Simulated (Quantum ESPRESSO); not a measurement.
**Mn3ZnC: energy against a fixed spin moment**

Aim: the energy of Mn3ZnC as a function of the total spin moment of its primitive cell.

Program: Quantum ESPRESSO 7.5. Level of theory: PBE; plane waves with GBRV 1.5 PBE potentials, no spin-orbit coupling. Results are calculated unless marked as measured.

## 1. The starting structure

It takes space group Pm-3m (No. 221, cubic). The conventional cell has a = 3.876 Å, b = 3.876 Å, c = 3.876 Å, α = 90.00°, β = 90.00°, γ = 90.00°. Mn has 2 C at 1.94 Å and 8 Mn at 2.74 Å and 4 Zn at 2.74 Å nearest. Zn has 12 Mn at 2.74 Å nearest. C has 6 Mn at 1.94 Å nearest. Farther neighbours are not listed.

Coordinates:

```
CELL_PARAMETERS angstrom
3.87554 0.00000 0.00000
0.00000 3.87554 0.00000
0.00000 0.00000 3.87554
ATOMIC_POSITIONS crystal
Mn 0.00000 0.50000 0.50000
Mn 0.50000 0.50000 0.00000
Mn 0.50000 0.00000 0.50000
Zn 0.00000 0.00000 0.00000
C 0.50000 0.50000 0.50000
```

The cell comes from Materials Project 2023-11-01, a database of computed structures, and need not be the stable phase.

## 2. The free run

ASE passes magmoms on as starting_magnetization. pw.x reads values of 1 or more as Bohr magnetons; where all are smaller, it reads them as fractions of the valence charge.

Input file pw.py:

```python
from ase import Atoms
from ase.calculators.espresso import Espresso, EspressoProfile

atoms = Atoms(['Mn', 'Mn', 'Mn', 'Zn', 'C'],
    cell=[[3.875537, 0.0, 0.0],
         [0.0, 3.875537, 0.0],
         [0.0, 0.0, 3.875537]],
    scaled_positions=[[0.0, 0.5, 0.5],
         [0.5, 0.5, 0.0],
         [0.5, 0.0, 0.5],
         [0.0, 0.0, 0.0],
         [0.5, 0.5, 0.5]],
    pbc=True,
    magmoms=[3.5, 3.5, 3.5, 0.0, 0.0])
input_data = {
    'control': {'calculation': 'scf', 'prefix': 'pwscf', 'outdir': './tmp', 'disk_io': 'nowf', 'tprnfor': True, 'tstress': True},
    'system': {'ecutwfc': 40.0, 'ecutrho': 280.0, 'nbnd': 50, 'occupations': 'smearing', 'smearing': 'fd', 'degauss': 0.00734986, 'nspin': 2},
    'electrons': {'conv_thr': 5e-07, 'electron_maxstep': 150, 'mixing_beta': 0.3},
}
atoms.calc = Espresso(
    profile=EspressoProfile(command='mpirun -n 2 pw.x -nk 2', pseudo_dir='pseudo'),
    pseudopotentials={'Mn': 'mn_pbe_v1.5.uspp.F.UPF', 'Zn': 'zn_pbe_v1.uspp.F.UPF', 'C': 'c_pbe_v1.2.uspp.F.UPF'},
    input_data=input_data,
    kpts=(8, 8, 8),
    koffset=(0, 0, 0))
atoms.get_potential_energy()
energy = atoms.calc.results['free_energy']
print(f'free energy: {energy:.6f} eV')
print('site moments (muB):', atoms.get_magnetic_moments().round(3))
```

Input file espresso.pwi:

```
&CONTROL
   calculation      = 'scf'
   tstress          = .true.
   tprnfor          = .true.
   outdir           = './tmp'
   prefix           = 'pwscf'
   disk_io          = 'nowf'
   pseudo_dir       = 'pseudo'
/
&SYSTEM
   nbnd             = 50
   ecutwfc          = 40.0
   ecutrho          = 280.0
   occupations      = 'smearing'
   degauss          = 0.00734986
   smearing         = 'fd'
   nspin            = 2
   starting_magnetization(1) = 3.5
   starting_magnetization(2) = 0.0
   starting_magnetization(3) = 0.0
   ntyp             = 3
   nat              = 5
   ibrav            = 0
/
&ELECTRONS
   electron_maxstep = 150
   conv_thr         = 5e-07
   mixing_beta      = 0.3
/
&IONS
/
&CELL
/
&FCP
/
&RISM
/
ATOMIC_SPECIES
Mn  54.938044 mn_pbe_v1.5.uspp.F.UPF
Zn  65.38 zn_pbe_v1.uspp.F.UPF
C  12.011 c_pbe_v1.2.uspp.F.UPF

K_POINTS automatic
8 8 8  0 0 0

CELL_PARAMETERS angstrom
3.87553700000000 0.00000000000000 0.00000000000000
0.00000000000000 3.87553700000000 0.00000000000000
0.00000000000000 0.00000000000000 3.87553700000000

ATOMIC_POSITIONS angstrom
Mn  0.0000000000 1.9377685000 1.9377685000  
Mn  1.9377685000 1.9377685000 0.0000000000  
Mn  1.9377685000 0.0000000000 1.9377685000  
Zn  0.0000000000 0.0000000000 0.0000000000  
C  1.9377685000 1.9377685000 1.9377685000
```

Command:

```console
OMP_NUM_THREADS=1 python3 pw.py > pw.log
```

The program printed:

```text
free energy: -15057.199963 eV
site moments (muB): [ 2.096  2.096  2.096 -0.08  -0.181]

--- espresso.pwo ---
Program PWSCF v.7.5 starts

Warning: card &CELL ignored
Warning: card &FCP ignored
Warning: card &RISM ignored

     Message from routine setup:
     using ibrav=0 with symmetry is DISCOURAGED, use correct ibrav instead

     K-points division:     npool     =       2
     Subspace diagonalization in iterative solution of the eigenvalue problem:

     G-vector sticks info
     --------------------
     sticks:   dense  smooth     PW     G-vecs:    dense   smooth      PW
     Sum        1201     673    213                31103    13397    2325

     Using Slab Decomposition

     bravais-lattice index     =            0
     lattice parameter (alat)  =       7.3237  a.u.
     unit-cell volume          =     392.8188 (a.u.)^3
     number of atoms/cell      =            5
     number of atomic types    =            3
     number of electrons       =        69.00
     number of Kohn-Sham states=           50
     kinetic-energy cutoff     =      40.0000  Ry
     charge density cutoff     =     280.0000  Ry
     scf convergence threshold =      5.0E-07
     mixing beta               =       0.3000
     number of iterations used =            8  plain     mixing
     Exchange-correlation= SLA  PW   PBE  PBE
                           (   1   4   3   4   0   0   0)

     celldm(1)=   7.323704  celldm(2)=   0.000000  celldm(3)=   0.000000
     celldm(4)=   0.000000  celldm(5)=   0.000000  celldm(6)=   0.000000

     crystal axes: (cart. coord. in units of alat)
               a(1) = (   1.000000   0.000000   0.000000 )
               a(2) = (   0.000000   1.000000   0.000000 )
               a(3) = (   0.000000   0.000000   1.000000 )

     reciprocal axes: (cart. coord. in units 2 pi/alat)
               b(1) = (  1.000000  0.000000  0.000000 )
               b(2) = (  0.000000  1.000000  0.000000 )
               b(3) = (  0.000000  0.000000  1.000000 )

     PseudoPot. # 1 for Mn read from file:
     mn_pbe_v1.5.uspp.F.UPF
     Pseudo is Ultrasoft + core correction, Zval = 15.0
     Generated by new atomic code, or converted to UPF format
     Using radial grid of  859 points,  6 beta functions with:
                l(1) =   0
                l(2) =   0
                l(3) =   1
                l(4) =   1
                l(5) =   2
                l(6) =   2
     Q(r) pseudized with  8 coefficients,  rinner =    0.950   0.950   0.950
                                                       0.950   0.950

     PseudoPot. # 2 for Zn read from file:
     zn_pbe_v1.uspp.F.UPF
     Pseudo is Ultrasoft, Zval = 20.0
     Generated by new atomic code, or converted to UPF format
     Using radial grid of  943 points,  6 beta functions with:
                l(1) =   0
                l(2) =   0
                l(3) =   1
                l(4) =   1
                l(5) =   2
                l(6) =   2
     Q(r) pseudized with  8 coefficients,  rinner =    1.100   1.100   1.100
                                                       1.100   1.100

     PseudoPot. # 3 for C  read from file:
     c_pbe_v1.2.uspp.F.UPF
     Pseudo is Ultrasoft + core correction, Zval =  4.0
     Generated by new atomic code, or converted to UPF format
     Using radial grid of  721 points,  4 beta functions with:
                l(1) =   0
                l(2) =   0
                l(3) =   1
                l(4) =   1
     Q(r) pseudized with  8 coefficients,  rinner =    1.100   1.100   1.100

     atomic species   valence    mass     pseudopotential
     Mn               15.00    54.93804     Mn( 1.00)
     Zn               20.00    65.38000     Zn( 1.00)
     C                 4.00    12.01100     C ( 1.00)

     Starting magnetic structure
     atomic species   magnetization
     Mn              0.233
     Zn              0.000
     C               0.000

     48 Sym. Ops., with inversion, found

   Cartesian axes

     site n.     atom                  positions (alat units)
         1        Mn     tau(   1) = (   0.0000000   0.5000000   0.5000000  )
         2        Mn     tau(   2) = (   0.5000000   0.5000000   0.0000000  )
         3        Mn     tau(   3) = (   0.5000000   0.0000000   0.5000000  )
         4        Zn     tau(   4) = (   0.0000000   0.0000000   0.0000000  )
         5        C      tau(   5) = (   0.5000000   0.5000000   0.5000000  )

     number of k points=    35  Fermi-Dirac smearing, width (Ry)=  0.0073
                       cart. coord. in units 2pi/alat
        k(    1) = (   0.0000000   0.0000000   0.0000000), wk =   0.0019531
        k(    2) = (   0.0000000   0.0000000   0.1250000), wk =   0.0117188
        k(    3) = (   0.0000000   0.0000000   0.2500000), wk =   0.0117188
        k(    4) = (   0.0000000   0.0000000   0.3750000), wk =   0.0117188
        k(    5) = (   0.0000000   0.0000000  -0.5000000), wk =   0.0058594
        [... 30 further k-points ...]

     Dense  grid:    31103 G-vectors     FFT dimensions: (  40,  40,  40)

     Smooth grid:    13397 G-vectors     FFT dimensions: (  30,  30,  30)

     Check: negative core charge=   -0.000057
     Generating pointlists ...
     new r_m :   0.2063 (alat units)  1.5105 (a.u.) for type    1
     new r_m :   0.2917 (alat units)  2.1362 (a.u.) for type    2
     new r_m :   0.2063 (alat units)  1.5105 (a.u.) for type    3

     Initial potential from superposition of free atoms

     starting charge      67.4996, renormalised to      69.0000
     Starting wfcs are   56 randomized atomic wfcs

     Self-consistent Calculation

     iteration #  1     ecut=    40.00 Ry     beta= 0.30
     Davidson diagonalization with overlap
     ethr =  1.00E-02,  avg # of iterations =  2.9

     total energy              =   -1096.11464212 Ry
     estimated scf accuracy    <      25.39165652 Ry

     total magnetization       =     7.38 Bohr mag/cell
     absolute magnetization    =     7.66 Bohr mag/cell

     iteration #  2     ecut=    40.00 Ry     beta= 0.30
     Davidson diagonalization with overlap
     ethr =  1.00E-02,  avg # of iterations =  2.4

     total energy              =   -1106.24021200 Ry
     estimated scf accuracy    <      13.50565673 Ry

     total magnetization       =     6.07 Bohr mag/cell
     absolute magnetization    =     6.46 Bohr mag/cell

     iteration #  3     ecut=    40.00 Ry     beta= 0.30
     Davidson diagonalization with overlap
     ethr =  1.00E-02,  avg # of iterations =  2.0

     total energy              =   -1106.77551918 Ry
     estimated scf accuracy    <       2.20829248 Ry

     total magnetization       =     7.54 Bohr mag/cell
     absolute magnetization    =     8.27 Bohr mag/cell

     [... further iterations left out ...]

     iteration # 11     ecut=    40.00 Ry     beta= 0.30
     Davidson diagonalization with overlap
     ethr =  8.44E-07,  avg # of iterations =  2.3

     total energy              =   -1106.68387248 Ry
     estimated scf accuracy    <       0.00001940 Ry

     total magnetization       =     6.94 Bohr mag/cell
     absolute magnetization    =     7.78 Bohr mag/cell

     iteration # 12     ecut=    40.00 Ry     beta= 0.30
     Davidson diagonalization with overlap
     ethr =  2.81E-08,  avg # of iterations =  2.0

     total energy              =   -1106.68388132 Ry
     estimated scf accuracy    <       0.00000444 Ry

     total magnetization       =     6.93 Bohr mag/cell
     absolute magnetization    =     7.76 Bohr mag/cell

     iteration # 13     ecut=    40.00 Ry     beta= 0.30
     Davidson diagonalization with overlap
     ethr =  6.43E-09,  avg # of iterations =  1.4

     total energy              =   -1106.68388039 Ry
     estimated scf accuracy    <       0.00000366 Ry

     total magnetization       =     6.93 Bohr mag/cell
     absolute magnetization    =     7.75 Bohr mag/cell

     iteration # 14     ecut=    40.00 Ry     beta= 0.30
     Davidson diagonalization with overlap
     ethr =  5.31E-09,  avg # of iterations =  2.0

     Magnetic moment per site  (integrated on atomic sphere of radius R)
     atom   1 (R=0.206)  charge= 11.9819  magn=  2.0964
     atom   2 (R=0.206)  charge= 11.9819  magn=  2.0964
     atom   3 (R=0.206)  charge= 11.9819  magn=  2.0964
     atom   4 (R=0.292)  charge= 18.9115  magn= -0.0801
     atom   5 (R=0.206)  charge=  3.0685  magn= -0.1811

     End of self-consistent calculation

     [... lines left out ...]
     the Fermi energy is    15.7931 ev

!    total energy              =   -1106.68388182 Ry
     estimated scf accuracy    <       0.00000019 Ry
     smearing contrib. (-TS)   =      -0.00808199 Ry
     internal energy E=F+TS    =   -1106.67579984 Ry

     The total energy is F=E-TS. E is the sum of the following terms:
     one-electron contribution =    -639.85786024 Ry
     hartree contribution      =     354.27100143 Ry
     xc contribution           =    -125.63755520 Ry
     ewald contribution        =    -695.45138583 Ry

     total magnetization       =     6.93 Bohr mag/cell
     absolute magnetization    =     7.75 Bohr mag/cell

     convergence has been achieved in  14 iterations

     Forces acting on atoms (cartesian axes, Ry/au):

     atom    1 type  1   force =     0.00000000    0.00000000    0.00000000
     atom    2 type  1   force =     0.00000000    0.00000000    0.00000000
     atom    3 type  1   force =     0.00000000    0.00000000    0.00000000
     atom    4 type  2   force =     0.00000000    0.00000000    0.00000000
     atom    5 type  3   force =     0.00000000    0.00000000    0.00000000

     Total force =     0.000000     Total SCF correction =     0.000000

     Computing stress (Cartesian axis) and pressure

          total   stress  (Ry/bohr**3)                   (kbar)     P=      -19.51
  -0.00013266   0.00000000   0.00000000          -19.51        0.00        0.00
   0.00000000  -0.00013266   0.00000000            0.00      -19.51        0.00
   0.00000000   0.00000000  -0.00013266            0.00        0.00      -19.51

=------------------------------------------------------------------------------=
   JOB DONE.
=------------------------------------------------------------------------------=
```

Run time: 74 s. Hardware: 2 MPI ranks of Arm Neoverse V1, shared host; peak memory 0.41 GiB; 2.5 min of CPU time.

Spin moment in the atom's sphere by atom:

| atom | spin moment in the atom's sphere (μB) |
| --- | --- |
| Mn1 | 2.10 |
| Mn2 | 2.10 |
| Mn3 | 2.10 |
| Zn4 | -0.08 |
| C5 | -0.18 |

Numbers from this step:

```
smearing term TS       : 0.1100 eV
pressure               : -1.951 GPa
magnetization          : 6.925 μB
absolute magnetization : 7.746 μB
final state            : ferromagnetic
```

## 3. Moment fixed at 0 μB

The two spin channels are filled to separate Fermi energies, so that the total moment meets the target. Half of the up one less the down one is the slope dE/dM.

Changes to pw.py since step 2:

```diff
@@ -13,6 +13,6 @@
     pbc=True,
-    magmoms=[3.5, 3.5, 3.5, 0.0, 0.0])
+    magmoms=[0.175, 0.175, 0.175, 0.0, 0.0])
 input_data = {
     'control': {'calculation': 'scf', 'prefix': 'pwscf', 'outdir': './tmp', 'disk_io': 'nowf', 'tprnfor': True, 'tstress': True},
-    'system': {'ecutwfc': 40.0, 'ecutrho': 280.0, 'nbnd': 50, 'occupations': 'smearing', 'smearing': 'fd', 'degauss': 0.00734986, 'nspin': 2},
+    'system': {'ecutwfc': 40.0, 'ecutrho': 280.0, 'nbnd': 50, 'occupations': 'smearing', 'smearing': 'fd', 'degauss': 0.00734986, 'nspin': 2, 'tot_magnetization': 0.0},
     'electrons': {'conv_thr': 5e-07, 'electron_maxstep': 150, 'mixing_beta': 0.3},
```

Changes to espresso.pwi since step 2:

```diff
@@ -11,2 +11,3 @@
    nbnd             = 50
+   tot_magnetization = 0.0
    ecutwfc          = 40.0
@@ -17,3 +18,3 @@
    nspin            = 2
-   starting_magnetization(1) = 3.5
+   starting_magnetization(1) = 0.175
    starting_magnetization(2) = 0.0
```

Command:

```console
OMP_NUM_THREADS=1 python3 pw.py > pw.log
```

The program printed:

```text
     [... lines left out ...]
free energy: -15056.338026 eV
site moments (muB): [ 0.     0.     0.    -0.     0.001]
--- espresso.pwo ---
Program PWSCF v.7.5 starts
     [... lines left out ...]
     number of atoms/cell      =            5
     [... lines left out ...]
     number of electrons       =        69.00 (up:  34.50, down:  34.50)
     number of Kohn-Sham states=           50
     kinetic-energy cutoff     =      40.0000  Ry
     charge density cutoff     =     280.0000  Ry
     scf convergence threshold =      5.0E-07
     [... lines left out ...]
     48 Sym. Ops., with inversion, found
     [... lines left out ...]
     number of k points=    35  Fermi-Dirac smearing, width (Ry)=  0.0073
     [... lines left out ...]
     iteration # 16     ecut=    40.00 Ry     beta= 0.30
     [... lines left out ...]
     Magnetic moment per site  (integrated on atomic sphere of radius R)
     atom   1 (R=0.206)  charge= 11.9554  magn=  0.0003
     atom   2 (R=0.206)  charge= 11.9554  magn=  0.0003
     atom   3 (R=0.206)  charge= 11.9554  magn=  0.0003
     atom   4 (R=0.292)  charge= 18.8926  magn= -0.0003
     atom   5 (R=0.206)  charge=  3.0573  magn=  0.0006
     [... lines left out ...]
     the spin up/dw Fermi energies are    15.4360   15.4386 ev
!    total energy              =   -1106.62053062 Ry
     estimated scf accuracy    <       0.00000026 Ry
     smearing contrib. (-TS)   =      -0.02231475 Ry
     [... lines left out ...]
     total magnetization       =     0.00 Bohr mag/cell
     absolute magnetization    =     0.02 Bohr mag/cell
     convergence has been achieved in  16 iterations
     [... lines left out ...]
     Total force =     0.000000     Total SCF correction =     0.000000
     [... lines left out ...]
          total   stress  (Ry/bohr**3)                   (kbar)     P=     -149.53
     [... lines left out ...]
```

Wall time 86 s (2 MPI ranks); peak memory 0.41 GiB.

Read from the output:

```yaml
magnetization: 0 μB
absolute_magnetization: 0.021 μB
half_the_difference_of_the_two_fermi_energies: -1.3 meV
largest_moment: 0 μB
```

[end of part 1 of 2]

[Logs and program files are shortened in this print: banners, set-up blocks, solver, clock and traceback lines can be left out without a mark of their own.]

[Logs are printed without paths, hosts, clocks, repeated set-up lines and the standing remarks that a program may print on its own settings, such as how far it seeks lower states.]

[Hosts, paths, dates, database ids (printed as entryN), source tags and the programs' standing remarks are cut or masked in the printed files.]

[Where a cell is said to come from a database of computed structures, the database is the Materials Project.]
